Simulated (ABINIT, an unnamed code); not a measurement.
# How the form of the self-energy moves the gap of MgO (P6_3/mmc), part 2 of 2

Wanted: the gap of MgO (P6_3/mmc) under several approximations.

ABINIT 10.8.3; LDA and many-body steps on it, plane waves. Known limits of the many-body steps: not at the basis limit; coarse k mesh.

So far. Step 6 (G0W0, Engel-Farid plasmon pole): Against G0W0 in ABINIT (3×3×4 mesh, 45 bands, screening to 114.3 eV, Godby-Needs plasmon pole), the gap moves by −0.046 eV. Step 7 (One-shot COHSEX): Against G0W0 in ABINIT (3×3×4 mesh, 45 bands, screening to 114.3 eV, Godby-Needs plasmon pole), the gap moves by +1.291 eV.

### Step 8. One-shot Hartree-Fock

This step: one-shot Hartree-Fock on LDA, plane waves, norm-conserving pseudopotentials.

Input file run.abi:

```
acell 3*1.0 Angstrom
rprim 
  3.486377862706 0.000000000024 0.000000000000
  -1.743188931373 3.019291796283 0.000000000000
  0.000000000000 0.000000000000 4.178041220000
ntypat 2
znucl 12 8
natom 4
typat 1 1 2 2
xred 
  0.666666666667 0.333333333333 0.750000000000
  0.333333333333 0.666666666667 0.250000000000
  0.666666666667 0.333333333333 0.250000000000
  0.333333333333 0.666666666667 0.750000000000
pp_dirpath "pseudos"
pseudos "Mg.upf, O.upf"
ecut 38
ngkpt 3 3 4
nshiftk 1
shiftk 0 0 0
kptopt 1
chksymbreak 0
istwfk *1
occopt 1
irdwfk 1
optdriver 4
nband 20
gwcalctyp 5
ecutsigx 38
symsigma 1
nkptgw 1
kptgw 
  0.0000000000 0.0000000000 0.0000000000
bdgw 
  14 18
ixc_sigma 40
fftgw 31
indata_prefix "in"
outdata_prefix "out"
tmpdata_prefix "tmp"
```

Command:

```sh
> OMP_NUM_THREADS=1 mpirun -n 4 abinit run.abi > log
```

What it wrote:

```text
.Version 10.8.3 of ABINIT. v10.8.2 released Aug 2026.

 Symmetries : space group P6_3/m m c (#194); Bravais hP (primitive hexag.)
[... echo of the input left out ...]
== DATASET  1 ==================================================================
-   mpi_nproc: 4, omp_nthreads: 1 (-1 if OMP is not activated)

--- !DatasetInfo
iteration_state: {dtset: 1, }
dimensions: {natom: 4, nkpt: 9, mband: 20, nsppol: 1, nspinor: 1, nspden: 1, mpw: 3333, }
cutoff_energies: {ecut:  38.0, pawecutdg:  -1.0, }
[...]
16   2.920 -19.927 -25.206   0.000   1.000   0.000 -25.206  -5.279  -2.359
       17   6.286 -11.373  -6.894   0.000   1.000   0.000  -6.894   4.480  10.766
       18  12.186 -10.863  -5.032   0.000   1.000   0.000  -5.032   5.831  18.017

== END DATASET(S) ==============================================================
================================================================================

 -outvars: echo values of variables after computation  --------
           etotal      0.0000000000E+00
            nband          20
             nkpt           9
          spgroup         194
 [... the other variables as echoed above ...]

 Calculation completed.
```

Numbers from this step:

| Property | Result |
| --- | --- |
| quasiparticle gap on the points computed | 13.12 eV |
| starting gap on the mesh | 3.366 eV |
| k of the valence top | 0, 0, 0 |
| k of the conduction bottom | 0, 0, 0 |
| least direct quasiparticle gap on the computed points | 13.12 eV |

Against G0W0 in ABINIT (3×3×4 mesh, 45 bands, screening to 114.3 eV, Godby-Needs plasmon pole), the gap moves by +7.596 eV.

### Step 9. Screening, 3×3×4 mesh, 45 bands, screening to 114.3 eV

This step: RPA screening on LDA, plane waves, norm-conserving pseudopotentials.

run.abi: that of step 8 with these lines changed.

```diff
@@ -25,14 +25,14 @@
 irdwfk 1
-optdriver 4
-nband 20
-gwcalctyp 5
-ecutsigx 38
-symsigma 1
-nkptgw 1
-kptgw 
-  0.0000000000 0.0000000000 0.0000000000
-bdgw 
-  14 18
-ixc_sigma 40
-fftgw 31
+optdriver 3
+nband 45
+ecuteps 4.2
+inclvkb 2
+awtr 1
+symchi 1
+gwcalctyp 2
+nfreqre 16
+freqremax 40 eV
+nfreqim 8
+spmeth 1
+nomegasf 120
 indata_prefix "in"
```

What it wrote:

```text
.Version 10.8.3 of ABINIT. v10.8.2 released Aug 2026.

 Symmetries : space group P6_3/m m c (#194); Bravais hP (primitive hexag.)
[... echo of the input left out ...]
== DATASET  1 ==================================================================
-   mpi_nproc: 4, omp_nthreads: 1 (-1 if OMP is not activated)

--- !DatasetInfo
iteration_state: {dtset: 1, }
dimensions: {natom: 4, nkpt: 9, mband: 45, nsppol: 1, nspinor: 1, nspden: 1, mpw: 3333, }
cutoff_energies: {ecut:  38.0, pawecutdg:  -1.0, }
electrons: {nelect:   3.20000000E+01, charge:   0.00000000E+00, occopt:   1.00000000E+00, tsmear:   1.00000000E-02, }

 SCREENING: Calculation of the susceptibility and dielectric matrices

 Based on a program developped by R.W. Godby, V. Olevano, G. Onida, and L. Reining.
 Incorporated in ABINIT by V. Olevano, G.-M. Rignanese, and M. Torrent.
.Using double precision arithmetic ; gwpc =  8

[... cell and pseudopotentials left out ...]
--------------------------------------------------------------------------------

 ==== K-mesh for the wavefunctions ====
 Number of points in the irreducible wedge :     9
[... list of points left out ...]
 Together with 24 symmetry operations and time-reversal symmetry
 yields    36 points in the full Brillouin Zone.

 ==== Q-mesh for the screening function ====
 Number of points in the irreducible wedge :     9
[... list of points left out ...]
 Together with 24 symmetry operations and time-reversal symmetry
 yields    36 points in the full Brillouin Zone.

 setmesh: FFT mesh size selected  =    24x   24x   30
          total number of points  =        17280

 vcoul_init : cutoff-mode = AUXILIARY_FUNCTION
 q-points for optical limit:   1
     1)      0.000010    0.000020    0.000030

- screening: taking advantage of time-reversal symmetry
- Maximum band index for partially occupied states nbvw = 16
- Remaining bands to be divided among processors   nbcw = 29
- Number of bands treated by each node ~7

 Number of electrons calculated from density =   32.0000; Expected =   32.0000
 average of density, n =  0.107820
 r_s =    1.3034
 omega_plasma =   31.6742 [eV]

 calculating chi0 at frequencies [eV] :
  1    0.000000E+00    0.000000E+00
  2    2.666667E+00    0.000000E+00
  3    5.333333E+00    0.000000E+00
[...]
23    0.000000E+00    8.066877E+01
 24    0.000000E+00    1.135825E+02

--------------------------------------------------------------------------------
  q-point number  1        q = ( 0.000000, 0.000000, 0.000000) [r.l.u.]
--------------------------------------------------------------------------------
[... chi0 elements left out ...]
  [... further frequencies ...]

 No. of calculated frequencies >  15, stop printing
 For q-point:  0.000010 0.000020 0.000030
  dielectric constant =   2.9949
  dielectric constant without local fields =   3.2024

  Average fulfillment of the sum rule on Im[epsilon] for q-point    1 :     26.77  [%]
[... wings left out ...]
  q-point number  2        q = ( 0.333333, 0.000000, 0.000000) [r.l.u.]
--------------------------------------------------------------------------------
[... chi0 elements left out ...]
  [... further frequencies ...]

 No. of calculated frequencies >  15, stop printing
  Average fulfillment of the sum rule on Im[epsilon] for q-point    2 :     36.00  [%]

 [... 7 further q-points ...]
```

This step gave:

```yaml
eps_infinity_with_local_fields_on_this_mesh_along_the_program_s_q_direction: 2.995
the_same_without_local_fields: 3.202
plasma_frequency: 31.67 eV
plane_waves_in_the_screening_matrix: 109
```

### Step 10. G0W0, contour deformation

This step: G0W0 on LDA, plane waves, norm-conserving pseudopotentials.

run.abi: that of step 9 with these lines changed.

```diff
@@ -25,14 +25,14 @@
 irdwfk 1
-optdriver 3
+optdriver 4
 nband 45
+gwcalctyp 2
+ecutsigx 38
+symsigma 1
+nkptgw 1
+kptgw 
+  0.0000000000 0.0000000000 0.0000000000
+bdgw 
+  14 18
 ecuteps 4.2
-inclvkb 2
-awtr 1
-symchi 1
-gwcalctyp 2
-nfreqre 16
-freqremax 40 eV
-nfreqim 8
-spmeth 1
-nomegasf 120
+irdscr 1
 indata_prefix "in"
```

What it wrote:

```text
.Version 10.8.3 of ABINIT. v10.8.2 released Aug 2026.

 Symmetries : space group P6_3/m m c (#194); Bravais hP (primitive hexag.)
[... echo of the input left out ...]
== DATASET  1 ==================================================================
-   mpi_nproc: 4, omp_nthreads: 1 (-1 if OMP is not activated)

--- !DatasetInfo
iteration_state: {dtset: 1, }
dimensions: {natom: 4, nkpt: 9, mband: 45, nsppol: 1, nspinor: 1, nspden: 1, mpw: 3333, }
cutoff_energies: {ecut:  38.0, pawecutdg:  -1.0, }
[...]
15   2.123 -18.920 -24.451   4.466   0.767  -0.303 -19.738  -0.817   1.305
[...]
18  12.186 -10.863  -5.032  -3.405   0.831  -0.203  -8.846   2.017  14.203
       18   0.000   0.000   0.000  -0.004   0.000   0.000  -0.004  -0.004  -0.004

== END DATASET(S) ==============================================================
================================================================================

 -outvars: echo values of variables after computation  --------
           etotal      0.0000000000E+00
            nband          45
             nkpt           9
          spgroup         194
 [... the other variables as echoed above ...]

 Calculation completed.
```

This step gave:

```yaml
g0w0_gap_on_the_points_computed: 5.515 eV
starting_gap_on_the_mesh: 3.366 eV
k_of_the_valence_top: 0, 0, 0
k_of_the_conduction_bottom: 0, 0, 0
least_direct_g0w0_gap_on_the_computed_points: 5.515 eV
```

Against G0W0 in ABINIT (3×3×4 mesh, 45 bands, screening to 114.3 eV, Godby-Needs plasmon pole), the gap moves by −0.014 eV.

### Step 11. Side by side

| run | mesh | bands | screening cutoff (eV) | DFT gap (eV) | gap on the mesh (eV) | direct (eV) | ε∞ used |
| --- | --- | --- | --- | --- | --- | --- | --- |
| G0W0, Godby-Needs plasmon pole | 3×3×4 | 45 | 114.3 | 3.366 | 5.529 | 5.529 | 2.98 |
| G0W0, Hybertsen-Louie plasmon pole | 3×3×4 | 45 | 114.3 | 3.366 | 5.907 | 5.907 | 2.98 |
| G0W0, Engel-Farid plasmon pole | 3×3×4 | 45 | 114.3 | 3.366 | 5.483 | 5.483 | 2.98 |
| one-shot COHSEX | 3×3×4 | 45 | 114.3 | 3.366 | 6.820 | 6.820 | 2.98 |
| one-shot Hartree-Fock | 3×3×4 | - | - | 3.366 | 13.125 | 13.125 | - |
| G0W0, contour deformation | 3×3×4 | 45 | 114.3 | 3.366 | 5.515 | 5.515 | 2.99 |

### Step 12. What came out

```yaml
g0w0_godby_needs_plasmon_pole: 5.529 eV
g0w0_hybertsen_louie_plasmon_pole: 5.907 eV
g0w0_engel_farid_plasmon_pole: 5.483 eV
one_shot_cohsex: 6.820 eV
one_shot_hartree_fock: 13.125 eV
g0w0_contour_deformation: 5.515 eV
known_limits: not at the basis limit; coarse k mesh
```

G0W0, Hybertsen-Louie plasmon pole: +0.378 eV against G0W0, Godby-Needs plasmon pole. G0W0, Engel-Farid plasmon pole: −0.046 eV against G0W0, Godby-Needs plasmon pole. One-shot COHSEX: +1.291 eV against G0W0, Godby-Needs plasmon pole. One-shot Hartree-Fock: +7.596 eV against G0W0, Godby-Needs plasmon pole. G0W0, contour deformation: −0.014 eV against G0W0, Godby-Needs plasmon pole. Bare exchange alone opens the gap to 13.12 eV; against G0W0, correlation takes back 7.60 eV. Static COHSEX lies above G0W0: it lacks the factor Z and overstates the Coulomb hole of the filled states. Bands and cutoff are finite, so the gap is not at the basis limit. The miss can reach some tenths of an eV and take either sign; the mesh is an error of its own. In the G0W0 runs levels were corrected at 1 k point alone, so a gap called «on the mesh» is the least over those, and an edge elsewhere would be missed. The 3×3×4 mesh is coarse for this cell, which bears on the long-range parts of exchange and screening.

[Paths, hosts, dates, memory and timing lines, banners, echoed tables and standing remarks are left out of the program output.]

[Logs are printed without paths, hosts, clocks, repeated set-up lines and the standing remarks that a program may print on its own settings, such as how far it seeks lower states.]

[Runs of the session that timed out or met a known fault of the program may be left out.]

[Hosts, paths, dates, database ids (printed as entryN), source tags and the programs' standing remarks are cut or masked in the printed files.]

[G0W0 gaps are taken among the corrected bands and points alone; a level outside them can change the order at an edge.]

[Where the unnamed code stands beside ABINIT at settings called matched, ABINIT's density can come from a denser mesh and the files from another edition; pairs whose starting gaps differed by over 0.03 eV were left out, so agreement reads better than it is.]
